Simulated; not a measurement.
# Mo_Si (+2) in a 126-atom cell of Si3N4 (P6_3/m), part 2 of 2

How does the lattice of Si3N4 (P6_3/m) respond to Mo_Si at charge +2, and which states lie at the filling edge? The model is a cell of 126 host atoms with 1 Si taken out and 1 Mo put in.

Plane-wave PAW DFT, PBEsol; relaxation and single points of a defect supercell at fixed charge in a uniform background.

So far: Set-up; Geometry, PBEsol.

### Step 2. Geometry, PBEsol (continued)

Level of this step: plane-wave PAW DFT, PBEsol; relaxation of all atoms of a defect supercell at fixed charge in a uniform background; PAW set soft_1.

Step by step:

```csv
step,energy less that of the first step (eV),largest force component (eV/Å)
1,0.0000,6.5685
2,-5.6641,2.1042
3,-7.5330,0.7128
4,-7.6676,0.3075
5,-7.6741,0.1476
6,-7.6758,0.0636
7,-7.6764,0.0078
8,-7.6764,0.0078
```

The atoms that moved most (Å, from the sites as typed, ahead of the random displacement, the mean shift of all atoms taken out):

| atom | dx | dy | dz | length |
| --- | --- | --- | --- | --- |
| N71 | 0.006 | 0.086 | -0.126 | 0.152 |
| N113 | 0.004 | 0.086 | 0.126 | 0.152 |
| Si47 | -0.005 | 0.140 | -0.028 | 0.142 |
| Si89 | -0.005 | 0.139 | 0.028 | 0.142 |
| N83 | -0.136 | -0.024 | 0.000 | 0.138 |
| Si52 | 0.024 | -0.121 | 0.000 | 0.123 |
| Mo44 | 0.057 | 0.095 | 0.000 | 0.111 |
| N62 | 0.066 | -0.083 | 0.000 | 0.106 |

The largest force component ends at 0.0078 eV/Å, within the tolerance of 0.02 eV/Å. The energy fell by 7.68 eV, counted from the randomly displaced start.

Neighbours of Mo44 at the end:

| atom | distance (Å) |
| --- | --- |
| N71 | 1.843 |
| N113 | 1.843 |
| N62 | 1.853 |
| N67 | 1.860 |
| N83 | 2.868 |
| Si2 | 2.979 |
| Si86 | 2.979 |
| Si56 | 3.036 |

### Step 3. Levels and charges at this geometry

Defect states can disperse in a cell of this size, so the energy is taken again at a 2×2×2 shifted mesh, on the relaxed structure. This run also reports how far each state near the gap is spread.

The sampling is now a 2×2×2 shifted mesh.

qp2.point/input.yaml

```yaml
crystal:
  checkpoint: "../qp2.relax.run"
  host: checkpoint
total_charge: 2
basis:
  ecutwfc: 420
  xc_grid: 2
hamiltonian:
  xc: pbesol
  pseudopotentials: { kind: paw, paw: { folder: soft_1 }, xc_functional: pbe }
kpoints:
  mp_grid: { grid: [2, 2, 2], shift: [0.5, 0.5, 0.5] }
scf:
  occupations: { method: fermi_dirac, width: 0.01 }
  max_iter: 80
output:
  forces: true
  eigenvalues: true
  charged_corrections:
    epsilon: [4.29, 4.29, 4.37]
    static_epsilon: [8.29, 8.29, 8.25]
    defect_position: [0.352834, 0.473222, 0.583333]
  eigenstates: { localisation: true }
  populations: true
checkpoint:
  read: "../qp2.relax.run"
  write: "../qp2.point.run"
  compress: false
  write_wavefunctions: false
  write_every: 100000
```

Launch:

```
dft run input.yaml --threads 4 --pin off --max-ram 15073MiB --backend cpu --events-out ev --progress --plain --runs-dir out
```

Numbers of over 12 decimals in the logs are rounded to 6 here.

The log of the run:

```text
[...]
crystal.checkpoint: the structure is that of <dir>, a `relax` run, at its step 8: its result, under pbesol at a charge of 2 e; 126 atoms read, 0 with a starting moment; crystal.structure_sha256 for this input is
[...]
Crystal: 126 atoms, lattice volume = 1318.628 Å³
Basis set: ecut = 420 eV, 25805 PW (Γ), exchange–correlation on 180×180×120 points (8 copies of the dense FFT grid, shifted against one another)
Bands: 418, of which v1, the nominal top of the filled ones, is band 292 counted from 1 (291 counted from 0)
Symmetry: 1 space group operations
[...]
k-points: 4 of 8 (time reversal used)
[...]
SCF iter   5: F=-65254.779487 eV  HF=-65254.779487 eV  |F-HF|=7.16e-9  |Δ(HF+E_count)|=   4.82e-8  Δρ=1.99e-6  dr2=6.27e-8  ethr=1.71e-11  ⟨swp⟩=10.2  Hψ=6943  notcnv=0
SCF 1 converged in 5 iterations: F = -65254.779487 eV  dr2 = 6.27e-8
[...]
SCF converged after 5 iterations
Free energy (F): -65254.779487 eV
[...]
Internal energy: -65254.779487 eV  (E = F + TS)
E sigma→0 (E₀):  -65254.779487 eV
Fermi energy:    8.584884 eV
[...]
--- Forces (eV/Å), atoms counted from 1 ---
  atom   1  Si    -0.00122976    -0.00214054    -0.00003651
  atom   2  Si     0.00226640    -0.00063095    -0.00349086
  [... 41 atoms left out ...]
  atom  44  Mo     0.00133640    -0.01243578     0.00354274
  [... 7 atoms left out ...]
  atom  52  Si    -0.00215130    -0.00247636    -0.00095777
  [... 3 atoms left out ...]
  atom  56  Si    -0.00369496     0.00094225    -0.00040586
  [... 5 atoms left out ...]
  atom  62  N      0.00381446     0.00524461     0.00171754
  [... 4 atoms left out ...]
  atom  67  N     -0.00312717    -0.00825325    -0.00965893
  [... 3 atoms left out ...]
  atom  71  N     -0.00405821     0.00374684    -0.00119920
  [... 11 atoms left out ...]
  atom  83  N      0.00275484    -0.00002065     0.00082762
  [... 2 atoms left out ...]
  atom  86  Si     0.00109327     0.00000782     0.00444214
  [... 26 atoms left out ...]
  atom 113  N      0.00467709     0.00188198    -0.00001721
  [... 13 atoms left out ...]
  max |Σ_I F_I| component: 7.22e-5 eV/Å
[...]
F Makov-Payne    = n/a  (the rows are of the electrons' constant alone; dft place-levels tells what screens the charge)
[...]
--- Band table (eV) ---
[...]
[... further k-points left out ...]
--- Löwdin populations: 126 sites ---
  site symbol       q [e]
     0     Si      2.6327
     1     Si      2.6550
  [... 41 atoms left out ...]
    43     Mo     12.6613
  [... 7 atoms left out ...]
    51     Si      2.6417
  [... 3 atoms left out ...]
    55     Si      2.6482
  [... 5 atoms left out ...]
    61      N      5.7081
  [... 4 atoms left out ...]
    66      N      5.6672
  [... 3 atoms left out ...]
    70      N      5.6929
  [... 11 atoms left out ...]
    82      N      5.8887
  [... 2 atoms left out ...]
    85     Si      2.6550
  [... 26 atoms left out ...]
   112      N      5.6930
  [... 13 atoms left out ...]
  spilling = 0.013665 (of n_electrons = 584.000000)
```

Run time: 3 min. Hardware: 4 threads of Intel Xeon Platinum 8259CL at 2.50GHz (Skylake/Cascade Lake), shared host; peak memory 9 GiB; 11 min of CPU time.

Under PBEsol at a 2×2×2 shifted mesh the largest force component on this structure is 0.01 eV/Å.

States next to the filling edge at the first k-point, on the run's own zero (eigenstates.tsv). The participation number counts the atoms that a state is spread over, of 126; bands count from 0.

```csv
spin,band,energy (eV),occupation,participation,largest share on,share
both,286,7.735,2.00,20.9,N22,0.11
both,287,7.824,2.00,56.7,N36,0.03
both,288,7.865,2.00,20.3,N23,0.12
both,289,7.993,2.00,33.9,N19,0.08
both,290,8.007,2.00,44.1,N21,0.07
both,291,8.088,2.00,31.6,N65,0.07
both,292,9.004,0.00,3.4,Mo44,0.51
both,293,9.681,0.00,3.8,Mo44,0.47
both,294,10.697,0.00,5.4,Mo44,0.38
both,295,11.097,0.00,4.8,Mo44,0.43
both,296,11.512,0.00,4.9,Mo44,0.42
```

Under PBEsol at the first k-point of a 2×2×2 shifted mesh, the highest filled state is spread over 32 of 126 atoms, and the lowest empty one, 0.92 eV above it, is spread over 3 of 126 atoms.

Valence electrons by atom (Löwdin), nearest atoms first, with the excess over far atoms of the same element, which can also hold differences between inequivalent host sites (the log counts sites from 0):

```
atom  distance from the centre (Å)  electrons  excess
Mo44                          0.11     12.661       -
 N67                          1.76      5.667  -0.230
 N62                          1.83      5.708  -0.189
 N71                          1.89      5.693  -0.204
N113                          1.89      5.693  -0.204
 N83                          2.96      5.889  -0.009
 Si2                          2.98      2.655   0.022
Si86                          2.98      2.655   0.022
```

From the caveats of place-levels on the PBEsol run of this state at a 2×2×2 shifted mesh, each cut to its opening words:

- charge +2: it parts from the run that its charge is read beside by 2 carriers, of which the mean alone is read, by its potential at epsilon [4.29, 4.29, 4.37], taken for [...]

### Step 4. Outcome

```yaml
charge: +2
total_moment: none, the run has no spin polarisation
energy_gained_in_the_first_finished_relaxation_of_this_state_as_set_up: 7.68 eV, from the randomly displaced start
largest_displacement_from_the_ideal_sites: 0.15 Å
neighbours_of_mo44: N 1.84, N 1.84, N 1.85, N 1.86, N 2.87, Si 2.98, Si 2.98, Si 3.04 Å
correction_by_place_levels_image_charge_and_alignment_pbesol: 1.10 eV
move_of_mo44_off_its_site: 0.11 Å
highest_filled_state_at_the_first_k_point: spread over 32 of 126 atoms
lowest_empty_state_at_the_first_k_point: 0.92 eV above it, spread over 3 of 126 atoms
```

At charge +2 the cell relaxes by 7.68 eV from its start (a figure that depends in part on that start) in its first finished relaxation; after the last one (PBEsol) atoms stand up to 0.15 Å from the ideal sites; at the first k-point the highest filled state is spread over 32 of 126 atoms and the lowest empty one lies 0.92 eV above it. place-levels (PBEsol) holds charge +2 at 0 μB (lowest) and 2 μB (0.87 eV over the lowest), and puts (+2/+1) at 0.26 eV above the valence top, with a gap of 4.19 eV. The energy fell by 7.676 eV from the randomly displaced start; against the sites as typed, N71 ends farthest off, by 0.15 Å, once the mean shift is taken out. Against a neutral run at the same places, place-levels reads the difference in charge as narrow (1.20 Å where it is widest against the cell, wide from 1.51 Å); the carrier so read can be that of either run. What this leaves open: the images are only 8.7 Å apart; PBEsol makes the gap too small and tends to spread out bound carriers.

[Logs are printed without paths, hosts, clocks, repeated set-up lines and the standing remarks that a program may print on its own settings, such as how far it seeks lower states.]

[Hosts, paths, dates, database ids (printed as entryN), source tags and the programs' standing remarks are cut or masked in the printed files.]

[A defect's name tells the site on which it was built; relaxed atoms can leave that site.]

[For some hosts the program warned that the k-mesh of the response run may be too coarse for force constants and the static dielectric constant; such warnings are not shown here.]
